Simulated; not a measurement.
# V_Se in ZnSe (F-43m), charge +1

Aim: the structure, spin and electronic states of V_Se in ZnSe (F-43m) with charge +1. The model is a cell of 36 host atoms with 1 Se taken out.

Calculated with an electronic-structure code; plane-wave PAW DFT, r2SCAN; relaxation and single points of a defect supercell at fixed charge in a uniform background.

## Step 1: Set-up

The cell holds 35 atoms: 18 Zn and 17 Se. Cell: a = 8.011 Å, b = 12.017 Å, c = 12.017 Å, α = 60.0°, β = 60.0°, γ = 60.0°. It derives from ZnSe (space group F-43m). Nearest the centre at fractional (0.625, 0.417, 0.417): Zn28 at 2.45 Å, Zn32 at 2.45 Å, Zn9 at 2.45 Å, Zn27 at 2.45 Å, Se29 at 4.01 Å, Se33 at 4.01 Å, Se12 at 4.01 Å, Se31 at 4.01 Å. The cell carries charge +1.

Structure file:

```xyz
35
Lattice="0.0000 5.6649 5.6649 8.4973 0.0000 8.4973 8.4973 8.4973 0.0000" Properties=species:S:1:pos:R:3 pbc="T T T"
Zn    0.0000    0.0000    0.0000
Se    1.4162    1.4162    1.4162
Zn    2.8324    2.8324    0.0000
Se    4.2487    4.2487    1.4162
Zn    5.6649    5.6649    0.0000
Se    7.0811    7.0811    1.4162
Zn    2.8324    0.0000    2.8324
Se    4.2487    1.4162    4.2487
Zn    5.6649    2.8324    2.8324
Se    7.0811    4.2487    4.2487
Zn    8.4973    5.6649    2.8324
Se    9.9135    7.0811    4.2487
Zn    5.6649    0.0000    5.6649
Se    7.0811    1.4162    7.0811
Zn    8.4973    2.8324    5.6649
Se    9.9135    4.2487    7.0811
Zn   11.3298    5.6649    5.6649
Se   12.7460    7.0811    7.0811
Zn    0.0000    2.8324    2.8324
Se    1.4162    4.2487    4.2487
Zn    2.8324    5.6649    2.8324
Se    4.2487    7.0811    4.2487
Zn    5.6649    8.4973    2.8324
Se    7.0811    9.9135    4.2487
Zn    2.8324    2.8324    5.6649
Se    4.2487    4.2487    7.0811
Zn    5.6649    5.6649    5.6649
Zn    8.4973    8.4973    5.6649
Se    9.9135    9.9135    7.0811
Zn    5.6649    2.8324    8.4973
Se    7.0811    4.2487    9.9135
Zn    8.4973    5.6649    8.4973
Se    9.9135    7.0811    9.9135
Zn   11.3298    8.4973    8.4973
Se   12.7460    9.9135    9.9135
```

The host's dielectric constants go in as inputs: 7.48 for the electrons alone, 10.54 with the ions, computed on the host (DFPT, PBEsol, on the r2SCAN cell), and a cell off the functional's own equilibrium shifts the ionic part.

The cell's shortest repeat is 8.0 Å.

The run is spin-polarised, with the moment locked to 1 μB.

## Step 2: Geometry, r2SCAN

Random displacements of about 0.05 Å break the site symmetry at the start, so that the relaxation can reach a distorted minimum if there is one. Forces are taken at one point at (¼, ¼, ¼). The cell holds 1 electron fewer than the neutral one, with a uniform background that keeps it neutral on the whole. The electron count is odd, so at least one spin is unpaired; this run locks the moment at 1 μB.

qp1_M1.relax/input.yaml

```yaml
crystal:
  lattice:
    - [0.0, 2.8324425, 2.8324425]
    - [2.8324425, 0.0, 2.8324425]
    - [2.8324425, 2.8324425, 0.0]
  atoms:
    - { symbol: Zn, position: [0.0, 0.0, 0.0] }
    - { symbol: Se, position: [0.25, 0.25, 0.25] }
  supercell: [2, 3, 3]
  defects: [{ vacancy: 27 }]
total_charge: 1
basis:
  ecutwfc: 500
  xc_grid: 2
hamiltonian:
  xc: r2scan
  pseudopotentials: { kind: paw, paw: { folder: soft_1 } }
kpoints:
  mp_grid: { grid: [1, 1, 1], shift: [0.25, 0.25, 0.25] }
magnetization:
  spin_polarized: true
  initial_magnetization: 1
  spin_locking: { lock_magnetization: hard }
scf:
  occupations: { method: fixed }
  max_iter: 60
output:
  forces: true
  charged_corrections: { epsilon: 7.48, static_epsilon: 10.54 }
relax:
  f_tol: 0.02
  max_steps: 80
  random_displacement: { amplitude: 0.05, seed: 7617 }
checkpoint:
  write: "../qp1_M1.relax.run"
  compress: false
  write_wavefunctions: true
  write_every: 100000
```

Launch:

```
$ dft run input.yaml --threads 8 --pin off --max-ram 15073MiB --backend cpu --events-out ev --progress --plain --runs-dir out
```

Numbers of over 12 decimals in the logs are rounded to 6 here.

Output:

```text
[... repeated set-up lines and file paths are left out, and long positions are rounded to six places ...]
Warning: This run holds its total moment fixed (magnetization.spin_locking.lock_magnetization: hard) and mixes its density by anderson or broyden (scf.mixing.algorithm, typed or taken by auto). [...]
Engine: dft, aarch64-unknown-linux-gnu
Pseudopotentials: kind: paw
Pseudopotential: Zn, paw, valence charge 12, recommended cutoff 500 eV (meta_gga), soft_1/Zn.paw
Pseudopotential: Se, paw, valence charge 16, recommended cutoff 500 eV (meta_gga), soft_1/Se.paw
Functional definition: r2SCAN
  parameter k0 = 0.174
  parameter k1 = 0.065
  parameter a1 = 4.9479
  exchange = r2scan_x(k0 = k0, k1 = k1, a1 = a1)
  correlation = r2scan_c
Crystal: 35 atoms, lattice volume = 818.061 Å³
Basis set: ecut = 500 eV, 20687 PW (Γ), exchange–correlation on 120×180×180 points (8 copies of the dense FFT grid, shifted against one another)
Bands: 293, of which v1, the nominal top of the filled ones, is band 244 counted from 1 (243 counted from 0)
Symmetry: 1 space group operations
k-points: 1
Non-local potential: Zn, projectors of the file, l = 0: 2, l = 1: 2, l = 2: 3, l = 3: 1
Non-local potential: Se, projectors of the file, l = 0: 2, l = 1: 2, l = 2: 3, l = 3: 1
PAW form: soft (Blöchl's): semilocal exchange-correlation on the pseudo side does not see the compensation charge
PAW frozen core: Zn, regenerated for the run's functional (the file was generated under x = pbe(κ = 0.804, μ = 0.219515), c = pbe(β = 0.066725))
PAW frozen core: Se, regenerated for the run's functional (the file was generated under x = pbe(κ = 0.804, μ = 0.219515), c = pbe(β = 0.066725))
PAW one-centre angular grid: Zn, 590 points (default); XC on 160 Gauss nodes
PAW one-centre angular grid: Se, 590 points (default); XC on 160 Gauss nodes
Initial density: superposition of atomic densities (chi_scale 0.1, normalization cell, long waves kept (reshape's long-wave potential 0.21 eV rms))
Starting moments: Σ|m| = 1 μB on 35 of 35 sites
Initial wavefunctions: pseudopotential atomic-orbital guess
Functional: x = r2scan, c = r2scan; τ floored in thin density (d = 2e-4 eV/Å³)
SCF iter   1: F=—  HF=-153029.682897 eV  |F-HF|=—  |Δ(HF+E_count)|=         —  Δρ=4.01e-2 (↑3.74e-2 ↓4.01e-2)  dr2=2.68e1  dr2_τ=2.72e-2  dr2_m=6.53e-2  M=1.000 μB ∫|m|=1.012 μB  β_m=1.20  ethr=3.10e-3  ⟨swp⟩=5.0  Hψ=1964  notcnv=0  defer=94
preconditioner: auto → Resta (q_TF=auto, 2.502 Å⁻¹)  ε∞=4.4  [insulator: Δε(μ)=0.662 eV  Ē_g=12.621 eV  n_scr=214 (ndim 8)  ℏωp=23.1 eV  f_vac=0.072  ε∞_Penn≈4.4]
spin=Collinear: Resta preconditioning applied to the charge; magnetization (m = ρ↑ − ρ↓) channel mixes plain (no charge-response kernel on spin).
SCF iter   2: F=—  HF=-153024.156975 eV  |F-HF|=—  |Δ(HF+E_count)|=    5.53e0  Δρ=1.97e-2 (↑1.97e-2 ↓1.95e-2)  dr2=7.55e0  dr2_τ=1.12e-2  dr2_m=2.02e-3  M=1.000 μB ∫|m|=1.105 μB  β_m=1.20  ethr=3.10e-3  ⟨swp⟩=2.0  Hψ=944  notcnv=0  defer=90  κ⁻¹=1.0e0(r=1)
SCF iter   3: F=—  HF=-153022.788197 eV  |F-HF|=—  |Δ(HF+E_count)|=    1.37e0  Δρ=6.00e-3 (↑6.00e-3 ↓5.83e-3)  dr2=8.48e-1  dr2_τ=2.09e-3  dr2_m=3.14e-3  M=1.000 μB ∫|m|=1.106 μB  β_m=1.20  ethr=1.55e-3  ⟨swp⟩=2.0  Hψ=788  notcnv=0  defer=92  κ⁻¹=1.3e-2(r=2)
SCF iter   4: F=—  HF=-153022.696746 eV  |F-HF|=—  |Δ(HF+E_count)|=   9.15e-2  Δρ=2.83e-3 (↑2.50e-3 ↓2.83e-3)  dr2=1.95e-1  dr2_τ=4.33e-4  dr2_m=3.40e-3  M=1.000 μB ∫|m|=1.090 μB  β_m=1.20  ethr=1.74e-4  ⟨swp⟩=3.0  Hψ=943  notcnv=0  defer=94  κ⁻¹=7.8e-3(r=3)
SCF iter   5: F=—  HF=-153022.914832 eV  |F-HF|=—  |Δ(HF+E_count)|=   2.18e-1  Δρ=2.09e-3 (↑2.09e-3 ↓1.98e-3)  dr2=7.75e-2  dr2_τ=1.77e-4  dr2_m=1.60e-4  M=1.000 μB ∫|m|=1.085 μB  β_m=1.20  ethr=4.01e-5  ⟨swp⟩=3.0  Hψ=821  notcnv=0  defer=95  κ⁻¹=9.7e-4(r=4)
SCF iter   6: F=—  HF=-153022.870718 eV  |F-HF|=—  |Δ(HF+E_count)|=   4.41e-2  Δρ=1.12e-3 (↑1.09e-3 ↓1.12e-3)  dr2=2.41e-2  dr2_τ=4.31e-5  dr2_m=2.45e-5  M=1.000 μB ∫|m|=1.089 μB  β_m=1.20  ethr=1.59e-5  ⟨swp⟩=2.5  Hψ=771  notcnv=0  defer=95  κ⁻¹=1.5e-4(r=5)
SCF iter   7: F=—  HF=-153022.846884 eV  |F-HF|=—  |Δ(HF+E_count)|=   2.38e-2  Δρ=3.64e-4 (↑3.64e-4 ↓3.62e-4)  dr2=2.21e-3  dr2_τ=1.06e-5  dr2_m=1.38e-5  M=1.000 μB ∫|m|=1.087 μB  β_m=1.20  ethr=4.94e-6  ⟨swp⟩=2.5  Hψ=800  notcnv=0  defer=95  κ⁻¹=3.6e-5(r=6)
SCF iter   8: F=—  HF=-153022.851146 eV  |F-HF|=—  |Δ(HF+E_count)|=   4.26e-3  Δρ=2.81e-4 (↑2.81e-4 ↓2.73e-4)  dr2=1.20e-3  dr2_τ=2.84e-6  dr2_m=6.80e-6  M=1.000 μB ∫|m|=1.085 μB  β_m=1.20  ethr=4.53e-7  ⟨swp⟩=2.0  Hψ=844  notcnv=0  defer=95  κ⁻¹=1.3e-5(r=7)
SCF iter   9: F=—  HF=-153022.852810 eV  |F-HF|=—  |Δ(HF+E_count)|=   1.66e-3  Δρ=2.05e-4 (↑2.05e-4 ↓2.03e-4)  dr2=8.04e-4  dr2_τ=1.33e-6  dr2_m=2.52e-7  M=1.000 μB ∫|m|=1.086 μB  β_m=1.20  ethr=2.46e-7  ⟨swp⟩=2.0  Hψ=783  notcnv=0  defer=95  κ⁻¹=1.6e-6(r=8)
SCF iter  10: F=—  HF=-153022.852502 eV  |F-HF|=—  |Δ(HF+E_count)|=   3.08e-4  Δρ=1.24e-4 (↑1.21e-4 ↓1.24e-4)  dr2=3.11e-4  dr2_τ=4.70e-7  dr2_m=2.54e-7  M=1.000 μB ∫|m|=1.087 μB  β_m=1.20  ethr=1.65e-7  ⟨swp⟩=1.0  Hψ=496  notcnv=0  defer=95  κ⁻¹=1.3e-6(r=8)
SCF iter  11: F=—  HF=-153022.852281 eV  |F-HF|=—  |Δ(HF+E_count)|=   2.21e-4  Δρ=2.59e-5 (↑2.42e-5 ↓2.59e-5)  dr2=1.84e-5  dr2_τ=3.74e-8  dr2_m=6.10e-8  M=1.000 μB ∫|m|=1.087 μB  β_m=1.20  ethr=6.38e-8  ⟨swp⟩=2.0  Hψ=773  notcnv=0  defer=95  κ⁻¹=2.5e-6(r=8)
SCF iter  12: F=—  HF=-153022.852262 eV  |F-HF|=—  |Δ(HF+E_count)|=   1.84e-5  Δρ=1.03e-5 (↑1.03e-5 ↓8.87e-6)  dr2=2.19e-6  dr2_τ=7.17e-9  dr2_m=5.55e-8  M=1.000 μB ∫|m|=1.086 μB  β_m=1.20  ethr=2.05e-9  ⟨swp⟩=4.0  Hψ=1776  notcnv=0  κ⁻¹=2.3e-6(r=8)
SCF iter  13: F=-153022.852262 eV  HF=-153022.852262 eV  |F-HF|=4.17e-8  |Δ(HF+E_count)|=   6.26e-7  Δρ=4.24e-6 (↑4.24e-6 ↓3.78e-6)  dr2=2.55e-7  dr2_τ=7.54e-10  dr2_m=6.39e-9  M=1.000 μB ∫|m|=1.086 μB  ethr=4.49e-10  ⟨swp⟩=3.0  Hψ=1396  notcnv=0
SCF 1 converged in 13 iterations: F = -153022.852262 eV  dr2 = 2.55e-7
  greatest PAW one-centre occupation: 1.000 electrons in one spin orbital (limit 2), on the Se atom at site 9 (counted from 0), in its partial waves of l = 2
relax step   1: F+E_penalty+E_count = -153022.85226157 eV  Δ(F+E_penalty+E_count) = +0.000e0 eV  max|allowed force component| = 7.146e-1 eV/Å  Δτ_max = 0.0000 Å  (13 SCF iters, dr2 threshold 1.00e-5 eV, accepted)
[... the SCF cycles and remarks between the steps are left out from here to the last step ...]
relax step   2: F+E_penalty+E_count = -153023.40984094 eV  Δ(F+E_penalty+E_count) = -5.576e-1 eV  max|allowed force component| = 2.696e-1 eV/Å  Δτ_max = 0.1802 Å  (9 SCF iters, dr2 threshold 3.19e-5 eV, accepted)
[...]
SCF iter   1: F=—  HF=-153023.488674 eV  |F-HF|=—  |Δ(HF+E_count)|=         —  Δρ=1.45e-6 (↑1.45e-6 ↓1.41e-6)  dr2=7.01e-8  dr2_τ=1.18e-10  dr2_m=2.75e-10  M=1.000 μB ∫|m|=1.092 μB  β_m=1.20  ethr=1.44e-11  ⟨swp⟩=1.0  Hψ=1626  notcnv=0
SCF iter   2: F=-153023.488674 eV  HF=-153023.488674 eV  |F-HF|=1.09e-8  |Δ(HF+E_count)|=   2.97e-9  Δρ=1.07e-6 (↑1.06e-6 ↓1.07e-6)  dr2=4.30e-8  dr2_τ=7.16e-11  dr2_m=1.44e-11  M=1.000 μB ∫|m|=1.092 μB  ethr=1.44e-11  ⟨swp⟩=3.0  Hψ=1556  notcnv=0
SCF 11 converged in 2 iterations: F = -153023.488674 eV  dr2 = 4.30e-8
NSCF: frozen V_eff on 1 k-points
the band table was solved once a step of the walk had ended and its energy, with any forces and stress, was formed, with the checks that follow a solve (1642 applications of the Hamiltonian). They found nothing against the state; [...]
SCF converged after 2 iterations
Stability not checked: this state was not tested for a lower state beside it, because the mixer in use, unlike msr1, does not test its closes by its own steps (another_mixer; see scf.mixing.algorithm and scf.lower_state_search)
Magnetization: 1.0000 μB (244.0000 up, 243.0000 down)
Absolute magnetization: 1.1022 μB (∫|ρ↑−ρ↓|, with the PAW one-centre terms)
Spin contamination: 0.0037 ħ² per cell (⟨S²⟩ above its minimum at these occupations)
Per-site moments (μB) at R_I (Å): [(-1.1978706041957835e-5, 1.009391), (0.000241559, 1.005467), (0.00275874, 1.004581), [... 32 left out ...]
Free energy (F): -153023.488674 eV
Harris-Foulkes:  -153023.488674 eV  (|F-HF|=1.09e-8)
Internal energy: -153023.488674 eV  (E = F + TS)
E sigma→0 (E₀):  -153023.488674 eV
Fermi energy:    6.795244 (↑ 6.795244, ↓ 5.729380) eV
--- Per-component energies (eV) ---
  E_band       = -7084.326398
  E_kinetic    = 4503.893712
  E_local      = -87286.726999  (includes V_loc(G=0)·N_el)
  E_nonlocal   = 8857.550532
  E_hartree    = 40263.207405
  E_xc         = -2617.711467
  E_vxc        = -2555.348551  (∫ρ·V_xc dr)
  E_paw        = -70904.844517  (= ΣΔE_a)
  E_vpaw       = -11257.950225  (= ΣTr[D̂ρ^β])
  E_aug_tail   = 0.001285  (compensation charges beyond the density's cutoff)
  E_vtau       = 127.844379  (kinetic-family band-sum trace: ∫τ·v_τ [+ j·A + Jᵃ·Aᵃ] dr)
  E_ewald      = -45805.570602
  E_core_change = -33.288024  (= ΣΔE_core)
  E_smearing   = -0.000000  (= −TS)
  E_closure    = 0.000000  (closes the sum)
  E_deformation_potential = 11.860921  (in the stress; not in F)
  Σ components = -153023.488674   (vs F -153023.488674, Δ=0.00e0)
--- Forces (eV/Å), atoms counted from 1 ---
  atom   1  Zn     0.00146705    -0.00125294     0.00017444
  atom   2  Se    -0.00074964     0.00264722     0.00309600
  atom   3  Zn     0.00096352    -0.00112099     0.00133719
  atom   4  Se    -0.00283850     0.00138567     0.00006442
  atom   5  Zn    -0.00058676    -0.00177113    -0.00123128
  atom   6  Se    -0.00004804     0.00021082     0.00155099
  atom   7  Zn     0.00105158     0.00303847     0.00013902
  atom   8  Se    -0.00135355    -0.00159738     0.00119150
  atom   9  Zn     0.00183073     0.00032196    -0.00029511
  atom  10  Se    -0.00084938     0.00129747     0.00058077
  atom  11  Zn     0.00186916     0.00079592     0.00089178
  atom  12  Se     0.00128856    -0.00129562    -0.00302733
  atom  13  Zn    -0.00010523    -0.00110283    -0.00237844
  atom  14  Se     0.00029834     0.00189871    -0.00090967
  atom  15  Zn    -0.00006460     0.00036487     0.00028300
  atom  16  Se     0.00062638    -0.00305424    -0.00112118
  atom  17  Zn    -0.00055847     0.00010679    -0.00027321
  atom  18  Se    -0.00104443     0.00122455     0.00161843
  atom  19  Zn     0.00022288    -0.00161966     0.00042065
  atom  20  Se     0.00230014    -0.00076713    -0.00189683
  atom  21  Zn     0.00187507    -0.00112482     0.00116885
  atom  22  Se    -0.00151854     0.00166689     0.00147199
  atom  23  Zn     0.00183801    -0.00056907    -0.00159242
  atom  24  Se    -0.00011748     0.00246035    -0.00200408
  atom  25  Zn     0.00006739     0.00181358     0.00007850
  atom  26  Se    -0.00204682     0.00073817     0.00155324
  atom  27  Zn     0.00062272    -0.00634762    -0.00311185
  atom  28  Zn    -0.00154022     0.00213464     0.00100786
  atom  29  Se    -0.00150980    -0.00014051    -0.00118950
  atom  30  Zn     0.00236700    -0.00058123    -0.00089091
  atom  31  Se    -0.00129917    -0.00074157     0.00157495
  atom  32  Zn    -0.00150973     0.00019427     0.00026829
  atom  33  Se    -0.00175534     0.00158076     0.00140492
  atom  34  Zn     0.00414281     0.00076872     0.00174179
  atom  35  Se    -0.00329498    -0.00155477    -0.00145418
  max |Σ_I F_I| component: 2.43e-4 eV/Å
--- Charged-cell corrections in eV (Makov–Payne, q = +1.000 e, ε = 10.540) ---
  F (periodic)     = -153023.488674  (uncorrected; the corrections below are reported, never added to it)
  E_corr1          = +0.204824  (monopole, q²α_M/2εL)
  F Makov-Payne    = -153023.283850  (F + E_corr1; no measured alignment; for a localised charge, not one spread in a band: unchecked)
  no potential alignment in this run, which stands beside a crystal: run the host's input off dft write-host-input, and read the two finished runs by dft place-levels (neither reads a slab, a wire or a sheet, whose cell leaves a vacuum)
--- Band table (eV) ---
  k-point 0 ↑: bands = ["-41.8593", "-41.8562", "-41.8368", "-41.8335", [... 285 left out ...] "13.3302", "13.4060", "13.4420", "13.6496"]
  k-point 0 ↓: bands = ["-41.8538", "-41.8495", "-41.8321", "-41.8319", [... 285 left out ...] "13.3684", "13.4331", "13.4936", "13.6865"]
--- Relaxed structure (10 steps of the walk, 9 accepted, 0 SCFs on fresh bases) ---
  F+E_penalty+E_count = -153023.48867374 eV   max|allowed force component| = 6.329e-3 eV/Å
  atoms:
    - { symbol: Zn, position: [-0.001370, 0.000604, -0.000357] }
    - { symbol: Se, position: [0.127678, 0.082433, 0.081434] }
    - { symbol: Zn, position: [-0.001200, 0.000135, 0.329832] }
    - { symbol: Se, position: [0.123624, 0.080800, 0.416957] }
    - { symbol: Zn, position: [0.002492, -0.000224, 0.666920] }
    - { symbol: Se, position: [0.125477, 0.082331, 0.750112] }
    - { symbol: Zn, position: [-0.001347, 0.330837, -0.000903] }
    - { symbol: Se, position: [0.123613, 0.417939, 0.079746] }
    - { symbol: Zn, position: [0.055916, 0.320905, 0.319839] }
    - { symbol: Se, position: [0.122487, 0.418982, 0.417914] }
    - { symbol: Zn, position: [-0.002617, 0.329252, 0.667422] }
    - { symbol: Se, position: [0.119913, 0.418242, 0.747502] }
    - { symbol: Zn, position: [0.002531, 0.667904, -0.001247] }
    - { symbol: Se, position: [0.125482, 0.751104, 0.081330] }
    - { symbol: Zn, position: [-0.002661, 0.668527, 0.328273] }
    - { symbol: Se, position: [0.119972, 0.748535, 0.417240] }
    - { symbol: Zn, position: [-0.002986, 0.668284, 0.667281] }
    - { symbol: Se, position: [0.122429, 0.750693, 0.749684] }
    - { symbol: Zn, position: [0.502492, -0.000236, -0.001247] }
    - { symbol: Se, position: [0.624543, 0.084163, 0.083108] }
    - { symbol: Zn, position: [0.501497, 0.002299, 0.332885] }
    - { symbol: Se, position: [0.626683, 0.086913, 0.415882] }
    - { symbol: Zn, position: [0.499078, -0.001860, 0.664446] }
    - { symbol: Se, position: [0.627419, 0.080225, 0.748014] }
    - { symbol: Zn, position: [0.501423, 0.333956, 0.001325] }
    - { symbol: Se, position: [0.626586, 0.416860, 0.086053] }
    - { symbol: Zn, position: [0.502207, 0.338393, 0.337612] }
    - { symbol: Zn, position: [0.481465, 0.320760, 0.697199] }
    - { symbol: Se, position: [0.622955, 0.417342, 0.748739] }
    - { symbol: Zn, position: [0.499083, 0.665426, -0.002867] }
    - { symbol: Se, position: [0.627433, 0.749060, 0.079161] }
    - { symbol: Zn, position: [0.481536, 0.698261, 0.319674] }
    - { symbol: Se, position: [0.622904, 0.749744, 0.416351] }
    - { symbol: Zn, position: [0.494959, 0.667317, 0.666358] }
    - { symbol: Se, position: [0.623743, 0.749202, 0.748210] }
```

The job ended after 3.6 min (8 threads of Arm Neoverse V2, shared host; peak memory 3.9 GiB; 28 min of CPU time).

Relaxation path:

| step | energy less that of the first step (eV) | largest force component (eV/Å) |
| --- | --- | --- |
| 1 | 0.0000 | 0.7146 |
| 2 | -0.5576 | 0.2696 |
| 3 | -0.6229 | 0.0518 |
| 4 | -0.6247 | 0.0610 |
| 5 | -0.6282 | 0.0505 |
| 6 | -0.6308 | 0.0365 |
| 7 | -0.6349 | 0.0360 |
| 8 | -0.6355 | 0.0261 |
| 9 | -0.6352 | 0.0342 |
| 10 | -0.6364 | 0.0063 |

Relaxation step 9 was tried and not accepted.

The atoms that moved most (Å, from the sites as typed, ahead of the random displacement, the mean shift of all atoms taken out):

| atom | dx | dy | dz | length |
| --- | --- | --- | --- | --- |
| Zn9 | -0.217 | 0.208 | 0.208 | 0.366 |
| Zn32 | 0.155 | -0.215 | 0.161 | 0.310 |
| Zn28 | 0.155 | 0.160 | -0.215 | 0.310 |
| Zn27 | 0.082 | 0.054 | 0.053 | 0.112 |
| Zn11 | -0.025 | -0.003 | -0.052 | 0.058 |
| Zn15 | -0.024 | -0.052 | -0.002 | 0.058 |
| Se12 | -0.005 | -0.044 | -0.018 | 0.048 |
| Se16 | -0.005 | -0.018 | -0.044 | 0.048 |

Final coordinates:

```xyz
35
Lattice="0.0000 5.6649 5.6649 8.4973 0.0000 8.4973 8.4973 8.4973 0.0000" Properties=species:S:1:pos:R:3 pbc="T T T"
Zn    0.0021   -0.0108   -0.0026
Se    1.3924    1.4153    1.4237
Zn    2.8038    2.7959   -0.0056
Se    4.2296    4.2433    1.3869
Zn    5.6651    5.6812    0.0122
Se    7.0735    7.0848    1.4104
Zn    2.8036   -0.0153    2.8036
Se    4.2290    1.3779    4.2516
Zn    5.4446    3.0345    3.0436
Se    7.1114    4.2450    4.2541
Zn    8.4691    5.6565    2.7829
Se    9.9057    7.0311    4.2332
Zn    5.6648    0.0037    5.6897
Se    7.0735    1.4019    7.0932
Zn    8.4701    2.7744    5.6656
Se    9.9060    4.2250    7.0402
Zn   11.3487    5.6532    5.6617
Se   12.7492    7.0639    7.0724
Zn   -0.0126    2.8360    2.8446
Se    1.4214    4.2442    4.2531
Zn    2.8482    5.6696    2.8605
Se    4.2724    7.0840    4.2886
Zn    5.6302    8.4732    2.8114
Se    7.0378    9.9104    4.2360
Zn    2.8490    2.8518    5.6782
Se    4.2734    4.2808    7.0917
Zn    5.7442    5.7137    5.7204
Zn    8.6499    8.6518    5.4531
Se    9.9086    9.8913    7.0753
Zn    5.6300    2.8029    8.4816
Se    7.0377    4.2270    9.9193
Zn    8.6497    5.4442    8.6612
Se    9.9087    7.0666    9.8995
Zn   11.3327    8.4662    8.4743
Se   12.7240    9.8912    9.8996
```

The largest force component ends at 0.0063 eV/Å, within the tolerance of 0.02 eV/Å. The energy fell by 0.64 eV, counted from the randomly displaced start.

The atoms nearest to the centre after the run:

| atom | distance (Å) |
| --- | --- |
| Zn27 | 2.347 |
| Zn28 | 2.753 |
| Zn32 | 2.763 |
| Zn9 | 2.819 |
| Se22 | 3.961 |
| Se26 | 3.965 |
| Se29 | 3.986 |
| Se33 | 3.992 |
| Se10 | 4.005 |
| Se12 | 4.011 |
| Se24 | 4.013 |
| Se4 | 4.016 |
| Se16 | 4.017 |
| Se8 | 4.022 |
| Se31 | 4.025 |

(Part 1 of 2 ends here.)

[Logs are printed without paths, hosts, clocks, repeated set-up lines and the standing remarks that a program may print on its own settings, such as how far it seeks lower states.]

[Hosts, paths, dates, database ids (printed as entryN), source tags and the programs' standing remarks are cut or masked in the printed files.]

[A defect's name tells the site on which it was built; relaxed atoms can leave that site.]

[For some hosts the program warned that the k-mesh of the response run may be too coarse for force constants and the static dielectric constant; such warnings are not shown here.]
